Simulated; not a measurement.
# Tl_Zn in ZnO (P6_3mc), charge 0

How does the lattice of ZnO (P6_3mc) respond to Tl_Zn at charge 0, and which states lie at the filling edge? The model is a cell of 72 host atoms with 1 Zn taken out and 1 Tl put in.

Main program and level: unnamed code; plane-wave PAW DFT, r2SCAN; relaxation and single points of a defect supercell.

## Step 1: The structure

The cell holds 72 atoms: 35 Zn, 36 O and 1 Tl. Its edges and angles: a = 9.705 Å, b = 9.705 Å, c = 10.424 Å, α = 90.0°, β = 90.0°, γ = 120.0°. It derives from ZnO (space group P6_3mc). Nearest the centre at fractional (0.444, 0.556, 0.500): Tl38 at 0.00 Å, O11 at 1.97 Å, O43 at 1.97 Å, O35 at 1.97 Å, O40 at 1.98 Å, Zn9 at 3.21 Å, Zn41 at 3.21 Å, Zn13 at 3.21 Å.

Structure file:

```xyz
72
Lattice="9.7047 0.0000 0.0000 -4.8523 8.4045 0.0000 0.0000 0.0000 10.4244" Properties=species:S:1:pos:R:3 pbc="T T T"
Zn    1.6174    0.9338    2.6083
Zn    0.0000    1.8677    0.0022
O     1.6174    0.9338    4.5862
O     0.0000    1.8677    1.9801
Zn    1.6174    0.9338    7.8205
Zn    0.0000    1.8677    5.2144
O     1.6174    0.9338    9.7984
O     0.0000    1.8677    7.1923
Zn    0.0000    3.7353    2.6083
Zn   -1.6174    4.6692    0.0022
O     0.0000    3.7353    4.5862
O    -1.6174    4.6692    1.9801
Zn    0.0000    3.7353    7.8205
Zn   -1.6174    4.6692    5.2144
O     0.0000    3.7353    9.7984
O    -1.6174    4.6692    7.1923
Zn   -1.6174    6.5368    2.6083
Zn   -3.2349    7.4707    0.0022
O    -1.6174    6.5368    4.5862
O    -3.2349    7.4707    1.9801
Zn   -1.6174    6.5368    7.8205
Zn   -3.2349    7.4707    5.2144
O    -1.6174    6.5368    9.7984
O    -3.2349    7.4707    7.1923
Zn    4.8523    0.9338    2.6083
Zn    3.2349    1.8677    0.0022
O     4.8523    0.9338    4.5862
O     3.2349    1.8677    1.9801
Zn    4.8523    0.9338    7.8205
Zn    3.2349    1.8677    5.2144
O     4.8523    0.9338    9.7984
O     3.2349    1.8677    7.1923
Zn    3.2349    3.7353    2.6083
Zn    1.6174    4.6692    0.0022
O     3.2349    3.7353    4.5862
O     1.6174    4.6692    1.9801
Zn    3.2349    3.7353    7.8205
Tl    1.6174    4.6692    5.2144
O     3.2349    3.7353    9.7984
O     1.6174    4.6692    7.1923
Zn    1.6174    6.5368    2.6083
Zn    0.0000    7.4707    0.0022
O     1.6174    6.5368    4.5862
O     0.0000    7.4707    1.9801
Zn    1.6174    6.5368    7.8205
Zn    0.0000    7.4707    5.2144
O     1.6174    6.5368    9.7984
O     0.0000    7.4707    7.1923
Zn    8.0872    0.9338    2.6083
Zn    6.4698    1.8677    0.0022
O     8.0872    0.9338    4.5862
O     6.4698    1.8677    1.9801
Zn    8.0872    0.9338    7.8205
Zn    6.4698    1.8677    5.2144
O     8.0872    0.9338    9.7984
O     6.4698    1.8677    7.1923
Zn    6.4698    3.7353    2.6083
Zn    4.8523    4.6692    0.0022
O     6.4698    3.7353    4.5862
O     4.8523    4.6692    1.9801
Zn    6.4698    3.7353    7.8205
Zn    4.8523    4.6692    5.2144
O     6.4698    3.7353    9.7984
O     4.8523    4.6692    7.1923
Zn    4.8523    6.5368    2.6083
Zn    3.2349    7.4707    0.0022
O     4.8523    6.5368    4.5862
O     3.2349    7.4707    1.9801
Zn    4.8523    6.5368    7.8205
Zn    3.2349    7.4707    5.2144
O     4.8523    6.5368    9.7984
O     3.2349    7.4707    7.1923
```

Known beforehand: the electronic dielectric constant, (5.30, 5.30, 5.34), and the static one, (10.07, 10.07, 10.93), from a response run on this crystal (DFPT, PBEsol) at that run's own cell.

The cell's shortest repeat is 9.7 Å.

The total moment is held at 1 μB.

## Step 2: Relaxation, r2SCAN

Each atom starts 0.05 Å or so off its site in a random direction: a symmetric start keeps its symmetry, and would miss off-centre moves and Jahn–Teller distortions. Forces are taken at one point at (¼, ¼, ¼). The electron count is odd, so at least one spin is unpaired; this run locks the moment at 1 μB.

File q0_M1.relax/input.yaml:

```yaml
crystal:
  lattice:
    - [3.23489549, 0.0, 0.0]
    - [-1.61744775, 2.80150168, 0.0]
    - [0.0, 0.0, 5.2122085]
  atoms:
    - { symbol: Zn, position: [0.66666667, 0.33333333, 0.50041752] }
    - { symbol: Zn, position: [0.33333333, 0.66666667, 0.00041752] }
    - { symbol: O, position: [0.66666667, 0.33333333, 0.87989248] }
    - { symbol: O, position: [0.33333333, 0.66666667, 0.37989248] }
  supercell: [3, 3, 2]
  defects: [{ substitution: { at: 37, symbol: Tl } }]
basis:
  ecutwfc: 500
  xc_grid: 2
hamiltonian:
  xc: r2scan
  pseudopotentials: { kind: paw, paw: { folder: soft_1 } }
kpoints:
  mp_grid: { grid: [1, 1, 1], shift: [0.25, 0.25, 0.25] }
magnetization:
  spin_polarized: true
  initial_magnetization: 1
  spin_locking: { lock_magnetization: hard }
scf:
  occupations: { method: fixed }
  max_iter: 60
output:
  forces: true
  charged_corrections: { epsilon: [5.3, 5.3, 5.34], static_epsilon: [10.07, 10.07, 10.93] }
relax:
  f_tol: 0.02
  max_steps: 80
  random_displacement: { amplitude: 0.05, seed: 5958 }
checkpoint:
  write: "../q0_M1.relax.run"
  compress: false
  write_wavefunctions: true
  write_every: 100000
```

Started as:

```console
$ dft run input.yaml --threads 4 --pin off --max-ram 15073MiB --backend cpu --events-out ev --progress --plain --runs-dir out
```

Numbers of over 12 decimals in the logs are rounded to 6 here.

The log of the run:

```text
[... repeated set-up lines and file paths are left out, and long positions are rounded to six places ...]
Warning: This run holds its total moment fixed (magnetization.spin_locking.lock_magnetization: hard) and mixes its density by anderson or broyden (scf.mixing.algorithm, typed or taken by auto). [...]
Engine: dft, aarch64-unknown-linux-gnu
Pseudopotentials: kind: paw
Pseudopotential: Zn, paw, valence charge 12, recommended cutoff 500 eV (meta_gga), soft_1/Zn.paw
Pseudopotential: O, paw, valence charge 6, recommended cutoff 500 eV (meta_gga), soft_1/O.paw
Pseudopotential: Tl, paw, valence charge 13, recommended cutoff 500 eV (meta_gga), soft_1/Tl.paw
Functional definition: r2SCAN
  parameter k0 = 0.174
  parameter k1 = 0.065
  parameter a1 = 4.9479
  exchange = r2scan_x(k0 = k0, k1 = k1, a1 = a1)
  correlation = r2scan_c
Crystal: 72 atoms, lattice volume = 850.248 Å³
Basis set: ecut = 500 eV, 21561 PW (Γ), exchange–correlation on 144×144×160 points (8 copies of the dense FFT grid, shifted against one another)
Bands: 397, of which v1, the nominal top of the filled ones, is band 325 counted from 1 (324 counted from 0)
Symmetry: 1 space group operations
k-points: 1
Non-local potential: Zn, projectors of the file, l = 0: 2, l = 1: 2, l = 2: 3, l = 3: 1
Non-local potential: O, projectors of the file, l = 0: 2, l = 1: 2, l = 2: 1
Non-local potential: Tl, projectors of the file, l = 0: 2, l = 1: 2, l = 2: 2, l = 3: 1
PAW form: soft (Blöchl's): semilocal exchange-correlation on the pseudo side does not see the compensation charge
PAW frozen core: Zn, regenerated for the run's functional (the file was generated under x = pbe(κ = 0.804, μ = 0.219515), c = pbe(β = 0.066725))
PAW frozen core: O, regenerated for the run's functional (the file was generated under x = pbe(κ = 0.804, μ = 0.219515), c = pbe(β = 0.066725))
PAW frozen core: Tl, regenerated for the run's functional (the file was generated under x = pbe(κ = 0.804, μ = 0.219515), c = pbe(β = 0.066725))
PAW one-centre angular grid: Zn, 590 points (default); XC on 160 Gauss nodes
PAW one-centre angular grid: O, 302 points (default); XC on 160 Gauss nodes
PAW one-centre angular grid: Tl, 590 points (default); XC on 160 Gauss nodes
Initial density: superposition of atomic densities (chi_scale 0.1, normalization cell, long waves kept (reshape's long-wave potential 0.13 eV rms))
Starting moments: Σ|m| = 1 μB on 72 of 72 sites
Initial wavefunctions: pseudopotential atomic-orbital guess
Functional: x = r2scan, c = r2scan; τ floored in thin density (d = 2e-4 eV/Å³)
SCF iter   1: F=—  HF=-148363.832022 eV  |F-HF|=—  |Δ(HF+E_count)|=         —  Δρ=6.20e-2 (↑5.96e-2 ↓6.20e-2)  dr2=6.62e1  dr2_τ=4.16e-1  dr2_m=2.86e-2  M=1.000 μB ∫|m|=1.005 μB  β_m=1.20  ethr=3.10e-3  ⟨swp⟩=4.0  Hψ=2906  notcnv=0  defer=140
preconditioner: auto → Resta (q_TF=auto, 2.608 Å⁻¹)  ε∞=5.7  [insulator: Δε(μ)=0.841 eV  Ē_g=14.967 eV  n_scr=242 (ndim 8)  ℏωp=32.4 eV  f_vac=0.000  ε∞_Penn≈5.7]
spin=Collinear: Resta preconditioning applied to the charge; magnetization (m = ρ↑ − ρ↓) channel mixes plain (no charge-response kernel on spin).
SCF iter   2: F=—  HF=-148349.426918 eV  |F-HF|=—  |Δ(HF+E_count)|=    1.44e1  Δρ=3.25e-2 (↑3.25e-2 ↓3.22e-2)  dr2=2.14e1  dr2_τ=8.60e-2  dr2_m=5.44e-4  M=1.000 μB ∫|m|=1.058 μB  β_m=1.20  ethr=3.10e-3  ⟨swp⟩=2.0  Hψ=1442  notcnv=0  defer=137  κ⁻¹=1.0e0(r=1)
SCF iter   3: F=—  HF=-148346.901212 eV  |F-HF|=—  |Δ(HF+E_count)|=    2.53e0  Δρ=8.69e-3 (↑8.60e-3 ↓8.69e-3)  dr2=2.49e0  dr2_τ=1.42e-2  dr2_m=1.53e-3  M=1.000 μB ∫|m|=1.081 μB  β_m=1.20  ethr=3.10e-3  ⟨swp⟩=2.0  Hψ=1235  notcnv=0  defer=139  κ⁻¹=1.6e-2(r=2)
SCF iter   4: F=—  HF=-148346.464214 eV  |F-HF|=—  |Δ(HF+E_count)|=   4.37e-1  Δρ=4.42e-3 (↑4.14e-3 ↓4.42e-3)  dr2=4.46e-1  dr2_τ=6.17e-3  dr2_m=1.96e-3  M=1.000 μB ∫|m|=1.066 μB  β_m=1.20  ethr=3.84e-4  ⟨swp⟩=2.0  Hψ=1343  notcnv=0  defer=141  κ⁻¹=8.4e-3(r=3)
SCF iter   5: F=—  HF=-148346.784235 eV  |F-HF|=—  |Δ(HF+E_count)|=   3.20e-1  Δρ=3.61e-3 (↑3.61e-3 ↓3.45e-3)  dr2=1.79e-1  dr2_τ=1.51e-3  dr2_m=1.55e-4  M=1.000 μB ∫|m|=1.068 μB  β_m=1.20  ethr=6.87e-5  ⟨swp⟩=2.0  Hψ=1238  notcnv=0  defer=141  κ⁻¹=8.0e-4(r=4)
SCF iter   6: F=—  HF=-148346.879560 eV  |F-HF|=—  |Δ(HF+E_count)|=   9.53e-2  Δρ=1.22e-3 (↑8.03e-4 ↓1.22e-3)  dr2=2.41e-2  dr2_τ=1.88e-4  dr2_m=5.78e-4  M=1.000 μB ∫|m|=1.072 μB  β_m=1.20  ethr=2.76e-5  ⟨swp⟩=3.0  Hψ=1278  notcnv=0  defer=141  κ⁻¹=2.7e-4(r=5)
SCF iter   7: F=—  HF=-148346.865878 eV  |F-HF|=—  |Δ(HF+E_count)|=   1.37e-2  Δρ=5.36e-4 (↑5.36e-4 ↓5.04e-4)  dr2=6.14e-3  dr2_τ=4.68e-5  dr2_m=2.02e-5  M=1.000 μB ∫|m|=1.070 μB  β_m=1.20  ethr=3.72e-6  ⟨swp⟩=2.0  Hψ=663  notcnv=0  defer=141  κ⁻¹=5.1e-5(r=6)
SCF iter   8: F=—  HF=-148346.866392 eV  |F-HF|=—  |Δ(HF+E_count)|=   5.14e-4  Δρ=3.16e-4 (↑3.16e-4 ↓2.97e-4)  dr2=9.81e-4  dr2_τ=1.21e-5  dr2_m=2.59e-6  M=1.000 μB ∫|m|=1.069 μB  β_m=1.20  ethr=9.46e-7  ⟨swp⟩=2.0  Hψ=1411  notcnv=0  defer=141  κ⁻¹=1.3e-5(r=7)
SCF iter   9: F=—  HF=-148346.871826 eV  |F-HF|=—  |Δ(HF+E_count)|=   5.43e-3  Δρ=2.87e-4 (↑2.87e-4 ↓2.84e-4)  dr2=1.09e-3  dr2_τ=3.71e-6  dr2_m=1.57e-7  M=1.000 μB ∫|m|=1.069 μB  β_m=1.20  ethr=1.51e-7  ⟨swp⟩=2.0  Hψ=1311  notcnv=0  defer=141  κ⁻¹=1.8e-6(r=8)
SCF iter  10: F=—  HF=-148346.872314 eV  |F-HF|=—  |Δ(HF+E_count)|=   4.87e-4  Δρ=1.07e-4 (↑1.07e-4 ↓1.06e-4)  dr2=1.95e-4  dr2_τ=1.13e-6  dr2_m=7.18e-8  M=1.000 μB ∫|m|=1.069 μB  β_m=1.20  ethr=1.51e-7  ⟨swp⟩=2.5  Hψ=1321  notcnv=0  defer=141  κ⁻¹=4.8e-7(r=8)
SCF iter  11: F=—  HF=-148346.872346 eV  |F-HF|=—  |Δ(HF+E_count)|=   3.22e-5  Δρ=3.25e-5 (↑3.25e-5 ↓3.07e-5)  dr2=2.20e-5  dr2_τ=3.14e-7  dr2_m=3.61e-7  M=1.000 μB ∫|m|=1.069 μB  β_m=1.20  ethr=3.00e-8  ⟨swp⟩=2.5  Hψ=1271  notcnv=0  defer=141  κ⁻¹=2.3e-6(r=8)
SCF iter  12: F=-148346.872338 eV  HF=-148346.872340 eV  |F-HF|=1.69e-6  |Δ(HF+E_count)|=   6.12e-6  Δρ=1.32e-5 (↑1.32e-5 ↓1.29e-5)  dr2=4.58e-6  dr2_τ=4.37e-8  dr2_m=1.67e-8  M=1.000 μB ∫|m|=1.069 μB  ethr=1.54e-9  ⟨swp⟩=3.0  Hψ=2064  notcnv=0
SCF 1 converged in 12 iterations: F = -148346.872338 eV  dr2 = 4.58e-6
  greatest PAW one-centre occupation: 0.987 electrons in one spin orbital (limit 2), on the Zn atom at site 53 (counted from 0), in its partial waves of l = 2
relax step   1: F+E_penalty+E_count = -148346.87233794 eV  Δ(F+E_penalty+E_count) = +0.000e0 eV  max|allowed force component| = 3.978e0 eV/Å  Δτ_max = 0.0000 Å  (12 SCF iters, dr2 threshold 1.00e-5 eV, accepted)
[... the SCF cycles and remarks between the steps are left out from here to the last step ...]
[...]
SCF iter   2: F=—  HF=-148349.762589 eV  |F-HF|=—  |Δ(HF+E_count)|=   5.97e-3  Δρ=3.09e-4 (↑3.09e-4 ↓3.06e-4)  dr2=1.61e-3  dr2_τ=1.17e-5  dr2_m=4.40e-6  M=1.000 μB ∫|m|=1.143 μB  β_m=1.20  ethr=7.72e-7  ⟨swp⟩=2.5  Hψ=1522  notcnv=0  defer=141  κ⁻¹=1.0e0(r=1)
SCF iter   3: F=—  HF=-148349.762474 eV  |F-HF|=—  |Δ(HF+E_count)|=   1.15e-4  Δρ=1.95e-4 (↑1.88e-4 ↓1.95e-4)  dr2=5.91e-4  dr2_τ=4.91e-6  dr2_m=1.28e-6  M=1.000 μB ∫|m|=1.143 μB  β_m=1.20  ethr=2.48e-7  ⟨swp⟩=2.0  Hψ=956  notcnv=0  defer=138  κ⁻¹=2.7e-2(r=2)
SCF iter   4: F=—  HF=-148349.762476 eV  |F-HF|=—  |Δ(HF+E_count)|=   1.94e-6  Δρ=4.40e-5 (↑4.40e-5 ↓4.07e-5)  dr2=3.66e-5  dr2_τ=4.17e-7  dr2_m=4.55e-7  M=1.000 μB ∫|m|=1.143 μB  β_m=1.20  ethr=9.11e-8  ⟨swp⟩=2.5  Hψ=1198  notcnv=0  defer=132  κ⁻¹=2.1e-3(r=3)
SCF iter   5: F=—  HF=-148349.763195 eV  |F-HF|=—  |Δ(HF+E_count)|=   7.19e-4  Δρ=2.33e-5 (↑2.29e-5 ↓2.33e-5)  dr2=1.65e-5  dr2_τ=1.26e-7  dr2_m=5.25e-8  M=1.000 μB ∫|m|=1.143 μB  β_m=1.20  ethr=5.64e-9  ⟨swp⟩=2.5  Hψ=1255  notcnv=0  defer=132  κ⁻¹=4.9e-4(r=4)
SCF iter   6: F=—  HF=-148349.763200 eV  |F-HF|=—  |Δ(HF+E_count)|=   5.19e-6  Δρ=1.15e-5 (↑1.13e-5 ↓1.15e-5)  dr2=5.42e-6  dr2_τ=3.72e-8  dr2_m=2.40e-8  M=1.000 μB ∫|m|=1.143 μB  β_m=1.20  ethr=2.55e-9  ⟨swp⟩=2.0  Hψ=957  notcnv=0  defer=132  κ⁻¹=1.4e-4(r=5)
SCF iter   7: F=—  HF=-148349.763201 eV  |F-HF|=—  |Δ(HF+E_count)|=   4.91e-7  Δρ=4.72e-6 (↑4.72e-6 ↓4.58e-6)  dr2=1.00e-6  dr2_τ=3.15e-9  dr2_m=8.68e-9  M=1.000 μB ∫|m|=1.143 μB  β_m=1.20  ethr=8.35e-10  ⟨swp⟩=2.0  Hψ=1238  notcnv=0  defer=132  κ⁻¹=2.9e-5(r=6)
SCF iter   8: F=—  HF=-148349.763201 eV  |F-HF|=—  |Δ(HF+E_count)|=   3.62e-8  Δρ=3.13e-6 (↑3.12e-6 ↓3.13e-6)  dr2=3.95e-7  dr2_τ=1.33e-9  dr2_m=2.00e-9  M=1.000 μB ∫|m|=1.143 μB  β_m=1.20  ethr=1.54e-10  ⟨swp⟩=2.0  Hψ=957  notcnv=0  defer=132  κ⁻¹=1.1e-5(r=7)
SCF iter   9: F=—  HF=-148349.763201 eV  |F-HF|=—  |Δ(HF+E_count)|=   9.89e-8  Δρ=1.03e-6 (↑1.01e-6 ↓1.03e-6)  dr2=2.61e-8  dr2_τ=2.92e-10  dr2_m=1.25e-9  M=1.000 μB ∫|m|=1.143 μB  β_m=1.20  ethr=1.54e-11  ⟨swp⟩=2.0  Hψ=2972  notcnv=0  κ⁻¹=1.8e-6(r=8)
SCF iter  10: F=-148349.763201 eV  HF=-148349.763201 eV  |F-HF|=7.57e-10  |Δ(HF+E_count)|=   6.69e-9  Δρ=6.02e-7 (↑6.02e-7 ↓6.01e-7)  dr2=9.92e-9  dr2_τ=9.84e-11  dr2_m=2.82e-11  M=1.000 μB ∫|m|=1.143 μB  ethr=4.01e-12  ⟨swp⟩=3.0  Hψ=1746  notcnv=0
SCF 6 converged in 10 iterations: F = -148349.763201 eV  dr2 = 9.92e-9
relax step   6: F+E_penalty+E_count = -148349.76320099 eV  Δ(F+E_penalty+E_count) = -5.638e-4 eV  max|allowed force component| = 1.089e-2 eV/Å  Δτ_max = 0.0151 Å  (10 SCF iters, accepted)
NSCF: frozen V_eff on 1 k-points
the band table was solved once a step of the walk had ended and its energy, with any forces and stress, was formed, with the checks that follow a solve (3084 applications of the Hamiltonian). They found nothing against the state; [...]
iter 1 solved again at ethr=1.53e-12 eV; its pass at ethr=3.10e-3 eV (dr2=9.95e-9 eV) is discarded
SCF iter   1: F=—  HF=-148349.763201 eV  |F-HF|=—  |Δ(HF+E_count)|=         —  Δρ=6.02e-7 (↑6.02e-7 ↓6.02e-7)  dr2=9.94e-9  dr2_τ=9.77e-11  dr2_m=2.78e-11  M=1.000 μB ∫|m|=1.143 μB  β_m=1.20  ethr=1.53e-12  ⟨swp⟩=2.0  Hψ=2833  notcnv=0
SCF iter   2: F=-148349.763201 eV  HF=-148349.763201 eV  |F-HF|=7.86e-10  |Δ(HF+E_count)|=  9.60e-10  Δρ=4.61e-7 (↑4.60e-7 ↓4.61e-7)  dr2=6.43e-9  dr2_τ=5.09e-11  dr2_m=1.76e-12  M=1.000 μB ∫|m|=1.143 μB  ethr=1.53e-12  ⟨swp⟩=2.0  Hψ=1415  notcnv=0
SCF 7 converged in 2 iterations: F = -148349.763201 eV  dr2 = 6.43e-9
NSCF: frozen V_eff on 1 k-points
the band table was solved once a step of the walk had ended and its energy, with any forces and stress, was formed, with the checks that follow a solve (2231 applications of the Hamiltonian). They found nothing against the state; [...]
SCF converged after 2 iterations
Stability not checked: this state was not tested for a lower state beside it, because the mixer in use, unlike msr1, does not test its closes by its own steps (another_mixer; see scf.mixing.algorithm and scf.lower_state_search)
Magnetization: 1.0000 μB (325.0000 up, 324.0000 down)
Absolute magnetization: 1.1329 μB (∫|ρ↑−ρ↓|, with the PAW one-centre terms)
Spin contamination: 0.0030 ħ² per cell (⟨S²⟩ above its minimum at these occupations)
Per-site moments (μB) at R_I (Å): [(0.000189623, 0.808958), (0.000424522, 0.808977), (0.00603139, 0.810264), [... 69 left out ...]
Free energy (F): -148349.763201 eV
Harris-Foulkes:  -148349.763201 eV  (|F-HF|=7.86e-10)
Internal energy: -148349.763201 eV  (E = F + TS)
E sigma→0 (E₀):  -148349.763201 eV
Fermi energy:    8.456706 (↑ 8.456706, ↓ 6.947897) eV
--- Per-component energies (eV) ---
  E_band       = 946.044882
  E_kinetic    = 11475.118030
  E_local      = -78818.049495  (includes V_loc(G=0)·N_el)
  E_nonlocal   = 31302.403225
  E_hartree    = 29754.769607
  E_xc         = -5151.533510
  E_vxc        = -5572.659381  (∫ρ·V_xc dr)
  E_paw        = -83305.166861  (= ΣΔE_a)
  E_vpaw       = -17280.258747  (= ΣTr[D̂ρ^β])
  E_aug_tail   = 0.011592  (compensation charges beyond the density's cutoff)
  E_vtau       = 329.940399  (kinetic-family band-sum trace: ∫τ·v_τ [+ j·A + Jᵃ·Aᵃ] dr)
  E_ewald      = -53600.813872
  E_core_change = -6.501917  (= ΣΔE_core)
  E_smearing   = -0.000000  (= −TS)
  E_closure    = 0.000000  (closes the sum)
  Σ components = -148349.763201   (vs F -148349.763201, Δ=0.00e0)
--- Forces (eV/Å), atoms counted from 1 ---
  atom   1  Zn    -0.00030283     0.00052633     0.00301822
  atom   2  Zn    -0.00170112     0.00147104     0.00209114
  [... 6 atoms left out ...]
  atom   9  Zn    -0.00536824    -0.00385907     0.00597874
  [... 1 atom left out ...]
  atom  11  O      0.00700608     0.00305756    -0.00598680
  [... 1 atom left out ...]
  atom  13  Zn     0.00074328    -0.00297804    -0.00140279
  [... 19 atoms left out ...]
  atom  33  Zn     0.00746960    -0.00445188     0.00647588
  [... 1 atom left out ...]
  atom  35  O     -0.00968518     0.00595714    -0.00512721
  [... 2 atoms left out ...]
  atom  38  Tl    -0.00086735    -0.00034689     0.00253342
  [... 1 atom left out ...]
  atom  40  O     -0.00042586     0.00080176     0.00132779
  atom  41  Zn     0.00050275     0.00509190     0.00634568
  [... 1 atom left out ...]
  atom  43  O      0.00186403    -0.00758822    -0.00492237
  [... 1 atom left out ...]
  atom  45  Zn     0.00465303     0.00185913    -0.00759780
  [... 27 atoms left out ...]
  max |Σ_I F_I| component: 2.77e-2 eV/Å
--- Band table (eV) ---
  k-point 0 ↑: bands = ["-11.9442", "-11.8234", "-11.8107", "-11.7690", [... 389 left out ...] "17.9502", "17.9961", "18.0433", "18.0714"]
  k-point 0 ↓: bands = ["-11.9115", "-11.7914", "-11.7712", "-11.7303", [... 389 left out ...] "17.9591", "18.0097", "18.0579", "18.0903"]
--- Relaxed structure (6 steps of the walk, 6 accepted, 0 SCFs on fresh bases) ---
  F+E_penalty+E_count = -148349.76320099 eV   max|allowed force component| = 1.089e-2 eV/Å
  atoms:
    - { symbol: Zn, position: [0.222517, 0.110800, 0.250313] }
    - { symbol: Zn, position: [0.109345, 0.219045, -0.000271] }
    [... 6 atoms left out ...]
    - { symbol: Zn, position: [0.219472, 0.442906, 0.240146] }
    [... 1 atom left out ...]
    - { symbol: O, position: [0.193168, 0.429913, 0.427625] }
    [... 1 atom left out ...]
    - { symbol: Zn, position: [0.215324, 0.440870, 0.757873] }
    [... 19 atoms left out ...]
    - { symbol: Zn, position: [0.557420, 0.443104, 0.240484] }
    [... 1 atom left out ...]
    - { symbol: O, position: [0.569010, 0.431573, 0.428214] }
    [... 2 atoms left out ...]
    - { symbol: Tl, position: [0.443604, 0.556658, 0.505232] }
    [... 1 atom left out ...]
    - { symbol: O, position: [0.444735, 0.555639, 0.726136] }
    - { symbol: Zn, position: [0.557550, 0.781010, 0.240208] }
    [... 1 atom left out ...]
    - { symbol: O, position: [0.570316, 0.807097, 0.427679] }
    [... 1 atom left out ...]
    - { symbol: Zn, position: [0.559444, 0.785057, 0.757895] }
    [... 27 atoms left out ...]
```

It took 7.2 min on 4 threads of Arm Neoverse V2, shared host; peak memory 5.1 GiB; 29 min of CPU time.

Step by step:

```csv
step,energy less that of the first step (eV),largest force component (eV/Å)
1,0.0000,3.9775
2,-2.1220,1.4302
3,-2.8620,0.2251
4,-2.8889,0.0635
5,-2.8903,0.0311
6,-2.8909,0.0109
```

The atoms that moved most (Å, from the sites as typed, ahead of the random displacement, the mean shift of all atoms taken out):

```csv
atom,dx,dy,dz,length
O40,0.002,-0.002,0.381,0.381
O11,-0.212,-0.124,-0.125,0.276
O43,0.000,0.244,-0.124,0.274
O35,0.192,-0.111,-0.119,0.252
Zn9,-0.020,-0.015,-0.101,0.104
Zn41,0.003,0.025,-0.101,0.104
Zn37,0.055,-0.032,0.082,0.103
Zn13,-0.050,-0.032,0.084,0.103
```

The largest force component ends at 0.0109 eV/Å, within the tolerance of 0.02 eV/Å. The energy fell by 2.89 eV, counted from the randomly displaced start.

Neighbours of Tl38 at the end:

```csv
atom,distance (Å)
O35,2.253
O43,2.255
O11,2.255
O40,2.303
Zn13,3.258
Zn45,3.259
Zn14,3.264
Zn46,3.266
Zn37,3.274
Zn6,3.274
Zn70,3.275
Zn30,3.281
Zn62,3.283
O36,3.302
```

(Part 1 of 2 ends here.)

[Logs are printed without paths, hosts, clocks, repeated set-up lines and the standing remarks that a program may print on its own settings, such as how far it seeks lower states.]

[Hosts, paths, dates, database ids (printed as entryN), source tags and the programs' standing remarks are cut or masked in the printed files.]

[A defect's name tells the site on which it was built; relaxed atoms can leave that site.]

[For some hosts the program warned that the k-mesh of the response run may be too coarse for force constants and the static dielectric constant; such warnings are not shown here.]
